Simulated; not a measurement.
# The substitutional impurity Sn_Li in LiF (Fm-3m) at charge 0

One charge state (0) of a substitutional impurity in LiF (Fm-3m), run in a cell of 54 host atoms with 1 Li taken out and 1 Sn put in.

Program: an electronic-structure code. Level of theory: plane-wave PAW DFT, PBEsol; relaxation and single points of a defect supercell. Results are calculated unless marked as measured.

## 1. Starting point

The cell holds 54 atoms: 26 Li, 27 F and 1 Sn. Cell: a = 8.499 Å, b = 8.499 Å, c = 8.499 Å, α = 60.0°, β = 60.0°, γ = 60.0°. It derives from LiF (space group Fm-3m). Nearest the centre at fractional (0.667, 0.667, 0.333): Sn51 at 0.00 Å, F28 at 2.00 Å, F34 at 2.00 Å, F32 at 2.00 Å, F44 at 2.00 Å, F46 at 2.00 Å, F50 at 2.00 Å, Li13 at 2.83 Å.

Structure file:

```xyz
54
Lattice="0.0000 6.0099 6.0099 6.0099 0.0000 6.0099 6.0099 6.0099 0.0000" Properties=species:S:1:pos:R:3 pbc="T T T"
Li    0.0000    0.0000    0.0000
F     2.0033    2.0033    2.0033
Li    2.0033    2.0033    0.0000
F     4.0066    4.0066    2.0033
Li    4.0066    4.0066    0.0000
F     6.0099    6.0099    2.0033
Li    2.0033    0.0000    2.0033
F     4.0066    2.0033    4.0066
Li    4.0066    2.0033    2.0033
F     6.0099    4.0066    4.0066
Li    6.0099    4.0066    2.0033
F     8.0132    6.0099    4.0066
Li    4.0066    0.0000    4.0066
F     6.0099    2.0033    6.0099
Li    6.0099    2.0033    4.0066
F     8.0132    4.0066    6.0099
Li    8.0132    4.0066    4.0066
F    10.0165    6.0099    6.0099
Li    0.0000    2.0033    2.0033
F     2.0033    4.0066    4.0066
Li    2.0033    4.0066    2.0033
F     4.0066    6.0099    4.0066
Li    4.0066    6.0099    2.0033
F     6.0099    8.0132    4.0066
Li    2.0033    2.0033    4.0066
F     4.0066    4.0066    6.0099
Li    4.0066    4.0066    4.0066
F     6.0099    6.0099    6.0099
Li    6.0099    6.0099    4.0066
F     8.0132    8.0132    6.0099
Li    4.0066    2.0033    6.0099
F     6.0099    4.0066    8.0132
Li    6.0099    4.0066    6.0099
F     8.0132    6.0099    8.0132
Li    8.0132    6.0099    6.0099
F    10.0165    8.0132    8.0132
Li    0.0000    4.0066    4.0066
F     2.0033    6.0099    6.0099
Li    2.0033    6.0099    4.0066
F     4.0066    8.0132    6.0099
Li    4.0066    8.0132    4.0066
F     6.0099   10.0165    6.0099
Li    2.0033    4.0066    6.0099
F     4.0066    6.0099    8.0132
Li    4.0066    6.0099    6.0099
F     6.0099    8.0132    8.0132
Li    6.0099    8.0132    6.0099
F     8.0132   10.0165    8.0132
Li    4.0066    4.0066    8.0132
F     6.0099    6.0099   10.0165
Sn    6.0099    6.0099    8.0132
F     8.0132    8.0132   10.0165
Li    8.0132    8.0132    8.0132
F    10.0165   10.0165   10.0165
```

The host's dielectric constants go in as inputs: 2.09 for the electrons alone, 9.46 with the ions, from a response run on this crystal (DFPT, PBEsol) at that run's own cell.

The cell's shortest repeat is 8.5 Å.

Spin is on, and the cell's moment is fixed at 1 μB.

## 2. Relaxation, PBEsol

Random displacements of about 0.05 Å break the site symmetry at the start, so that the relaxation can reach a distorted minimum if there is one. Forces are taken at one point at (¼, ¼, ¼). The electron count is odd, so at least one spin is unpaired; this run locks the moment at 1 μB.

q0_M1.relax/input.yaml reads:

```yaml
crystal:
  lattice:
    - [0.0, 2.00329385, 2.00329385]
    - [2.00329385, 0.0, 2.00329385]
    - [2.00329385, 2.00329385, 0.0]
  atoms:
    - { symbol: Li, position: [0.0, 0.0, 0.0] }
    - { symbol: F, position: [0.5, 0.5, 0.5] }
  supercell: [3, 3, 3]
  defects: [{ substitution: { at: 50, symbol: Sn } }]
basis:
  ecutwfc: 420
  xc_grid: 2
hamiltonian:
  xc: pbesol
  pseudopotentials: { kind: paw, paw: { folder: soft_1 }, xc_functional: pbe }
kpoints:
  mp_grid: { grid: [1, 1, 1], shift: [0.25, 0.25, 0.25] }
magnetization:
  spin_polarized: true
  initial_magnetization: 1
  spin_locking: { lock_magnetization: hard }
scf:
  occupations: { method: fixed }
  max_iter: 80
output:
  forces: true
  charged_corrections: { epsilon: 2.09, static_epsilon: 9.46 }
relax:
  f_tol: 0.02
  max_steps: 80
  random_displacement: { amplitude: 0.05, seed: 921 }
checkpoint:
  write: "../q0_M1.relax.run"
  compress: false
  write_wavefunctions: true
  write_every: 100000
```

Started as:

```console
> dft run input.yaml --threads 4 --pin off --max-ram 7536MiB --backend cpu --events-out ev --progress --plain --runs-dir out
```

Numbers of over 12 decimals in the logs are rounded to 6 here.

Log:

```text
[... repeated set-up lines and file paths are left out, and long positions are rounded to six places ...]
Engine: dft, aarch64-unknown-linux-gnu
Pseudopotentials: kind: paw
Pseudopotential: Li, paw, valence charge 3, recommended cutoff 420 eV (normal), soft_1/Li.paw
Pseudopotential: F, paw, valence charge 7, recommended cutoff 420 eV (normal), soft_1/F.paw
Pseudopotential: Sn, paw, valence charge 14, recommended cutoff 420 eV (normal), soft_1/Sn.paw
Functional definition: PBEsol
  exchange = pbesol_x
  correlation = pbesol_c
Crystal: 54 atoms, lattice volume = 434.138 Å³
Basis set: ecut = 420 eV, 8441 PW (Γ), exchange–correlation on 120×120×120 points (8 copies of the dense FFT grid, shifted against one another)
Bands: 195, of which v1, the nominal top of the filled ones, is band 141 counted from 1 (140 counted from 0)
Symmetry: 1 space group operations
k-points: 1
Non-local potential: Li, projectors of the file, l = 0: 3, l = 1: 2, l = 2: 1
Non-local potential: F, projectors of the file, l = 0: 2, l = 1: 2, l = 2: 1
Non-local potential: Sn, projectors of the file, l = 0: 2, l = 1: 2, l = 2: 2, l = 3: 1
PAW form: soft (Blöchl's): semilocal exchange-correlation on the pseudo side does not see the compensation charge
PAW frozen core: F, regenerated for the run's functional, and the local potential with it (the file was generated under x = pbe(κ = 0.804, μ = 0.219515), c = pbe(β = 0.066725))
PAW frozen core: Sn, regenerated for the run's functional, and the local potential with it (the file was generated under x = pbe(κ = 0.804, μ = 0.219515), c = pbe(β = 0.066725))
PAW one-centre angular grid: Li, 110 points (default); XC on 64 Gauss nodes
PAW one-centre angular grid: F, 110 points (default); XC on 64 Gauss nodes
PAW one-centre angular grid: Sn, 590 points (default); XC on 64 Gauss nodes
Initial density: superposition of atomic densities (chi_scale 0.1, normalization cell, long waves kept (reshape's long-wave potential 0.52 eV rms))
Starting moments: Σ|m| = 1 μB on 54 of 54 sites
Initial wavefunctions: pseudopotential atomic-orbital guess
Functional: x = pbesol(κ = 0.804, μ = 0.123457), c = pbesol(β = 0.046)
SCF iter   1: F=—  HF=-32913.561188 eV  |F-HF|=—  |Δ(HF+E_count)|=         —  Δρ=3.89e-2 (↑3.82e-2 ↓3.89e-2)  dr2=2.34e1  dr2_m=1.13e-1  M=1.000 μB ∫|m|=1.016 μB  β_m=0.30  ethr=3.10e-3  ⟨swp⟩=5.0  Hψ=1406  notcnv=0  defer=102
preconditioner: auto → Resta (q_TF=auto, 2.537 Å⁻¹)  ε∞=3.4  [insulator: Δε(μ)=0.289 eV  Ē_g=14.912 eV  n_scr=112 (ndim 8)  ℏωp=22.9 eV  f_vac=0.000  ε∞_Penn≈3.4]
spin=Collinear: Resta preconditioning applied to the charge; magnetization (m = ρ↑ − ρ↓) channel mixes plain (no charge-response kernel on spin).
SCF iter   2: F=—  HF=-32910.263172 eV  |F-HF|=—  |Δ(HF+E_count)|=    3.30e0  Δρ=2.45e-2 (↑2.34e-2 ↓2.45e-2)  dr2=9.04e0  dr2_m=4.74e-2  M=1.000 μB ∫|m|=1.014 μB  β_m=0.51  ethr=3.10e-3  ⟨swp⟩=3.0  Hψ=646  notcnv=0  defer=103
SCF iter   3: F=—  HF=-32909.635970 eV  |F-HF|=—  |Δ(HF+E_count)|=   6.27e-1  Δρ=7.59e-3 (↑6.95e-3 ↓7.59e-3)  dr2=7.08e-1  dr2_m=2.25e-3  M=1.000 μB ∫|m|=1.029 μB  β_m=0.59  ethr=3.10e-3  ⟨swp⟩=3.0  Hψ=593  notcnv=0  defer=102
SCF iter   4: F=—  HF=-32909.619718 eV  |F-HF|=—  |Δ(HF+E_count)|=   1.63e-2  Δρ=1.82e-3 (↑1.71e-3 ↓1.82e-3)  dr2=4.42e-2  dr2_m=8.43e-4  M=1.000 μB ∫|m|=1.046 μB  β_m=0.68  ethr=2.52e-4  ⟨swp⟩=2.5  Hψ=485  notcnv=0  defer=103
SCF iter   5: F=—  HF=-32909.631987 eV  |F-HF|=—  |Δ(HF+E_count)|=   1.23e-2  Δρ=5.52e-4 (↑5.52e-4 ↓5.20e-4)  dr2=3.07e-3  dr2_m=5.96e-5  M=1.000 μB ∫|m|=1.052 μB  β_m=0.80  ethr=1.57e-5  ⟨swp⟩=2.0  Hψ=495  notcnv=0  defer=105
SCF iter   6: F=—  HF=-32909.635337 eV  |F-HF|=—  |Δ(HF+E_count)|=   3.35e-3  Δρ=3.24e-4 (↑3.24e-4 ↓3.05e-4)  dr2=9.88e-4  dr2_m=2.09e-6  M=1.000 μB ∫|m|=1.054 μB  β_m=0.70  ethr=1.09e-6  ⟨swp⟩=2.0  Hψ=576  notcnv=0  defer=105
SCF iter   7: F=—  HF=-32909.635235 eV  |F-HF|=—  |Δ(HF+E_count)|=   1.02e-4  Δρ=5.25e-5 (↑5.23e-5 ↓5.25e-5)  dr2=3.85e-5  dr2_m=7.68e-7  M=1.000 μB ∫|m|=1.054 μB  β_m=0.83  ethr=3.52e-7  ⟨swp⟩=2.0  Hψ=529  notcnv=0  defer=105
SCF iter   8: F=-32909.635252 eV  HF=-32909.635255 eV  |F-HF|=2.59e-6  |Δ(HF+E_count)|=   1.98e-5  Δρ=2.00e-5 (↑1.95e-5 ↓2.00e-5)  dr2=4.72e-6  dr2_m=6.13e-9  M=1.000 μB ∫|m|=1.054 μB  ethr=3.56e-9  ⟨swp⟩=4.0  Hψ=1072  notcnv=0
SCF 1 converged in 8 iterations: F = -32909.635252 eV  dr2 = 4.72e-6
  greatest PAW one-centre occupation: 1.000 electrons in one spin orbital (limit 2), on the Li atom at site 36 (counted from 0), in its partial waves of l = 0
relax step   1: F+E_penalty+E_count = -32909.63525239 eV  Δ(F+E_penalty+E_count) = +0.000e0 eV  max|allowed force component| = 5.501e0 eV/Å  Δτ_max = 0.0000 Å  (8 SCF iters, dr2 threshold 1.00e-5 eV, accepted)
[... the SCF cycles and remarks between the steps are left out from here to the last step ...]
relax step   2: F+E_penalty+E_count = -32913.98944675 eV  Δ(F+E_penalty+E_count) = -4.354e0 eV  max|allowed force component| = 2.420e0 eV/Å  Δτ_max = 0.1952 Å  (6 SCF iters, dr2 threshold 1.00e-4 eV, accepted)
relax step   3: F+E_penalty+E_count = -32914.95059056 eV  Δ(F+E_penalty+E_count) = -9.611e-1 eV  max|allowed force component| = 7.187e-1 eV/Å  Δτ_max = 0.2000 Å  (6 SCF iters, dr2 threshold 1.00e-4 eV, accepted)
relax step   4: F+E_penalty+E_count = -32915.17316228 eV  Δ(F+E_penalty+E_count) = -2.226e-1 eV  max|allowed force component| = 1.374e-1 eV/Å  Δτ_max = 0.0644 Å  (6 SCF iters, dr2 threshold 4.56e-5 eV, accepted)
relax step   5: F+E_penalty+E_count = -32915.18261784 eV  Δ(F+E_penalty+E_count) = -9.456e-3 eV  max|allowed force component| = 2.105e-1 eV/Å  Δτ_max = 0.1021 Å  (8 SCF iters, dr2 threshold 1.18e-6 eV, accepted)
relax step   6: F+E_penalty+E_count = -32915.20807600 eV  Δ(F+E_penalty+E_count) = -2.546e-2 eV  max|allowed force component| = 8.725e-2 eV/Å  Δτ_max = 0.0935 Å  (8 SCF iters, dr2 threshold 2.77e-6 eV, accepted)
relax step   7: F+E_penalty+E_count = -32915.21928001 eV  Δ(F+E_penalty+E_count) = -1.120e-2 eV  max|allowed force component| = 3.167e-2 eV/Å  Δτ_max = 0.0276 Å  (6 SCF iters, dr2 threshold 1.31e-6 eV, accepted)
relax step   8: F+E_penalty+E_count = -32915.22103097 eV  Δ(F+E_penalty+E_count) = -1.751e-3 eV  max|allowed force component| = 3.464e-2 eV/Å  Δτ_max = 0.0339 Å  (9 SCF iters, accepted)
SCF iter   1: F=—  HF=-32915.221883 eV  |F-HF|=—  |Δ(HF+E_count)|=         —  Δρ=5.85e-4 (↑5.32e-4 ↓5.85e-4)  dr2=2.80e-3  dr2_m=7.46e-5  M=1.000 μB ∫|m|=1.035 μB  β_m=0.30  ethr=1.47e-5  ⟨swp⟩=5.0  Hψ=723  notcnv=0  defer=105
SCF iter   2: F=—  HF=-32915.221649 eV  |F-HF|=—  |Δ(HF+E_count)|=   2.34e-4  Δρ=3.86e-4 (↑3.52e-4 ↓3.86e-4)  dr2=1.05e-3  dr2_m=3.58e-5  M=1.000 μB ∫|m|=1.035 μB  β_m=0.52  ethr=9.98e-7  ⟨swp⟩=2.0  Hψ=585  notcnv=0  defer=105
SCF iter   3: F=—  HF=-32915.221717 eV  |F-HF|=—  |Δ(HF+E_count)|=   6.86e-5  Δρ=7.92e-5 (↑7.92e-5 ↓7.72e-5)  dr2=4.84e-5  dr2_m=2.12e-6  M=1.000 μB ∫|m|=1.035 μB  β_m=0.74  ethr=3.72e-7  ⟨swp⟩=2.0  Hψ=469  notcnv=0  defer=102
SCF iter   4: F=—  HF=-32915.222317 eV  |F-HF|=—  |Δ(HF+E_count)|=   5.99e-4  Δρ=4.08e-5 (↑4.08e-5 ↓4.02e-5)  dr2=1.63e-5  dr2_m=4.13e-8  M=1.000 μB ∫|m|=1.035 μB  β_m=0.65  ethr=1.72e-8  ⟨swp⟩=2.0  Hψ=542  notcnv=0  defer=100
SCF iter   5: F=—  HF=-32915.222313 eV  |F-HF|=—  |Δ(HF+E_count)|=   4.06e-6  Δρ=6.31e-6 (↑5.44e-6 ↓6.31e-6)  dr2=6.04e-7  dr2_m=9.68e-9  M=1.000 μB ∫|m|=1.035 μB  β_m=0.81  ethr=5.78e-9  ⟨swp⟩=2.0  Hψ=517  notcnv=0  defer=100
iter 6 did not close the SCF: its close was put off for a magnetic moment that had not settled (scf_convergence_deferred on its scf_iter line)
SCF iter   6: F=-32915.222313 eV  HF=-32915.222313 eV  |F-HF|=4.66e-8  |Δ(HF+E_count)|=   8.56e-8  Δρ=2.98e-6 (↑2.98e-6 ↓2.90e-6)  dr2=9.82e-8  dr2_m=9.15e-10  M=1.000 μB ∫|m|=1.035 μB  β_m=0.80  ethr=3.56e-11  ⟨swp⟩=4.0  Hψ=1125  notcnv=0
SCF iter   7: F=-32915.222313 eV  HF=-32915.222313 eV  |F-HF|=2.21e-8  |Δ(HF+E_count)|=   7.30e-9  Δρ=1.89e-6 (↑1.80e-6 ↓1.89e-6)  dr2=3.33e-8  dr2_m=2.35e-10  M=1.000 μB ∫|m|=1.035 μB  ethr=3.49e-11  ⟨swp⟩=2.0  Hψ=917  notcnv=0
SCF 9 converged in 7 iterations: F = -32915.222313 eV  dr2 = 3.33e-8
relax step   9: F+E_penalty+E_count = -32915.22231297 eV  Δ(F+E_penalty+E_count) = -1.282e-3 eV  max|allowed force component| = 1.997e-2 eV/Å  Δτ_max = 0.0139 Å  (7 SCF iters, accepted)
NSCF: frozen V_eff on 1 k-points
the band table was solved once a step of the walk had ended and its energy, with any forces and stress, was formed, with the checks that follow a solve (1832 applications of the Hamiltonian). They found nothing against the state; [...]
SCF converged after 7 iterations
Stability checked in part: among states of this total moment the steps that led to this state did not find it unstable. No probe was made; neither looks for a lower state of another moment (fixed_total_moment; see scf.lower_state_search)
Magnetization: 1.0000 μB (141.0000 up, 140.0000 down)
Absolute magnetization: 1.0411 μB (∫|ρ↑−ρ↓|, with the PAW one-centre terms)
Spin contamination: 0.0022 ħ² per cell (⟨S²⟩ above its minimum at these occupations)
Per-site moments (μB) at R_I (Å): [(0.000449892, 0.737385), (0.000143214, 0.794612), (0.000234054, 0.816557), [... 51 left out ...]
Free energy (F): -32915.222313 eV
Harris-Foulkes:  -32915.222313 eV  (|F-HF|=2.21e-8)
Internal energy: -32915.222313 eV  (E = F + TS)
E sigma→0 (E₀):  -32915.222313 eV
Fermi energy:    8.340154 (↑ 8.340154, ↓ 4.832531) eV
--- Per-component energies (eV) ---
  E_band       = -3018.622960
  E_kinetic    = 5995.429236
  E_local      = -18108.451631  (includes V_loc(G=0)·N_el)
  E_nonlocal   = 2011.503740
  E_hartree    = 6437.029089
  E_xc         = -2439.742673
  E_vxc        = -3071.246296  (∫ρ·V_xc dr)
  E_paw        = -10238.257285  (= ΣΔE_a)
  E_vpaw       = -2719.935221  (= ΣTr[D̂ρ^β])
  E_aug_tail   = 0.026569  (compensation charges beyond the density's cutoff)
  E_ewald      = -16574.190149
  E_core_change = 1.430791  (= ΣΔE_core)
  E_smearing   = -0.000000  (= −TS)
  E_closure    = -0.000000  (closes the sum)
  Σ components = -32915.222313   (vs F -32915.222313, Δ=0.00e0)
--- Forces (eV/Å), atoms counted from 1 ---
  atom   1  Li    -0.00037798     0.00028396    -0.00029644
  atom   2  F      0.00398825     0.00343137     0.00076664
  [... 25 atoms left out ...]
  atom  28  F      0.00397227     0.00339413    -0.00863700
  [... 3 atoms left out ...]
  atom  32  F     -0.00332717    -0.01085807     0.00029088
  [... 1 atom left out ...]
  atom  34  F      0.01755442    -0.00458193    -0.00568101
  atom  35  Li    -0.00789240     0.00068552     0.00503228
  [... 8 atoms left out ...]
  atom  44  F     -0.01263153     0.00134774     0.00305253
  [... 1 atom left out ...]
  atom  46  F     -0.00353535     0.01565922    -0.00432849
  atom  47  Li     0.00068854    -0.00753964     0.00584088
  [... 2 atoms left out ...]
  atom  50  F     -0.00398955    -0.00105734     0.01996600
  atom  51  Sn    -0.00015425    -0.00225526     0.00087755
  [... 1 atom left out ...]
  atom  53  Li    -0.00831678    -0.00868037     0.00243457
  [... 1 atom left out ...]
  max |Σ_I F_I| component: 3.60e-5 eV/Å
--- Band table (eV) ---
  k-point 0 ↑: bands = ["-38.6103", "-38.5966", "-38.5962", "-38.5897", [... 187 left out ...] "19.2054", "19.3497", "19.3523", "19.3615"]
  k-point 0 ↓: bands = ["-38.5958", "-38.5822", "-38.5818", "-38.5752", [... 187 left out ...] "19.2531", "19.3717", "19.4701", "19.4743"]
--- Relaxed structure (9 steps of the walk, 9 accepted, 0 SCFs on fresh bases) ---
  F+E_penalty+E_count = -32915.22231297 eV   max|allowed force component| = 1.997e-2 eV/Å
  atoms:
    - { symbol: Li, position: [0.006151, 0.005902, -0.007861] }
    - { symbol: F, position: [0.165935, 0.165738, 0.166006] }
    [... 25 atoms left out ...]
    - { symbol: F, position: [0.474920, 0.474507, 0.550883] }
    [... 3 atoms left out ...]
    - { symbol: F, position: [0.474779, 0.885077, 0.141058] }
    [... 1 atom left out ...]
    - { symbol: F, position: [0.450594, 0.858246, 0.524343] }
    - { symbol: Li, position: [0.319263, 0.666673, 0.680509] }
    [... 8 atoms left out ...]
    - { symbol: F, position: [0.884999, 0.474527, 0.141066] }
    [... 1 atom left out ...]
    - { symbol: F, position: [0.858555, 0.449973, 0.524525] }
    - { symbol: Li, position: [0.666959, 0.318902, 0.680535] }
    [... 2 atoms left out ...]
    - { symbol: F, position: [0.858214, 0.858262, 0.116407] }
    - { symbol: Sn, position: [0.665973, 0.665608, 0.331928] }
    [... 1 atom left out ...]
    - { symbol: Li, position: [0.666566, 0.666158, 0.673902] }
    [... 1 atom left out ...]
```

Wall time 69 s (4 threads of Arm Neoverse V1, shared host); peak memory 1.3 GiB; 4.4 min of CPU time.

Relaxation path:

```
step  energy less that of the first step (eV)  largest force component (eV/Å)
   1                                   0.0000                          5.5009
   2                                  -4.3542                          2.4201
   3                                  -5.3153                          0.7187
   4                                  -5.5379                          0.1374
   5                                  -5.5474                          0.2105
   6                                  -5.5728                          0.0873
   7                                  -5.5840                          0.0317
   8                                  -5.5858                          0.0346
   9                                  -5.5871                          0.0200
```

The atoms that moved most (Å, from the sites as typed, ahead of the random displacement, the mean shift of all atoms taken out):

```
atom      dx      dy      dz  length
 F32   0.161  -0.303   0.160   0.379
 F44  -0.303   0.159   0.158   0.377
 F28   0.157   0.158  -0.304   0.376
 F46  -0.149   0.301  -0.149   0.368
 F50  -0.148  -0.150   0.300   0.366
 F34   0.300  -0.148  -0.147   0.366
 Li9  -0.085   0.089   0.001   0.122
Li37   0.001  -0.085   0.088   0.122
```

The largest force component ends at 0.0200 eV/Å, within the tolerance of 0.02 eV/Å. The energy fell by 5.59 eV, counted from the randomly displaced start.

Neighbours of Sn51 at the end:

```
atom  distance (Å)
 F44         2.308
 F32         2.309
 F28         2.309
 F50         2.321
 F34         2.322
 F46         2.323
Li33         2.895
Li45         2.896
Li49         2.896
Li53         2.911
Li15         2.911
Li39         2.912
Li35         2.955
Li13         2.955
Li47         2.955
 Li9         2.955
```

[end of part 1 of 2]

[Logs are printed without paths, hosts, clocks, repeated set-up lines and the standing remarks that a program may print on its own settings, such as how far it seeks lower states.]

[Hosts, paths, dates, database ids (printed as entryN), source tags and the programs' standing remarks are cut or masked in the printed files.]

[A defect's name tells the site on which it was built; relaxed atoms can leave that site.]

[For some hosts the program warned that the k-mesh of the response run may be too coarse for force constants and the static dielectric constant; such warnings are not shown here.]
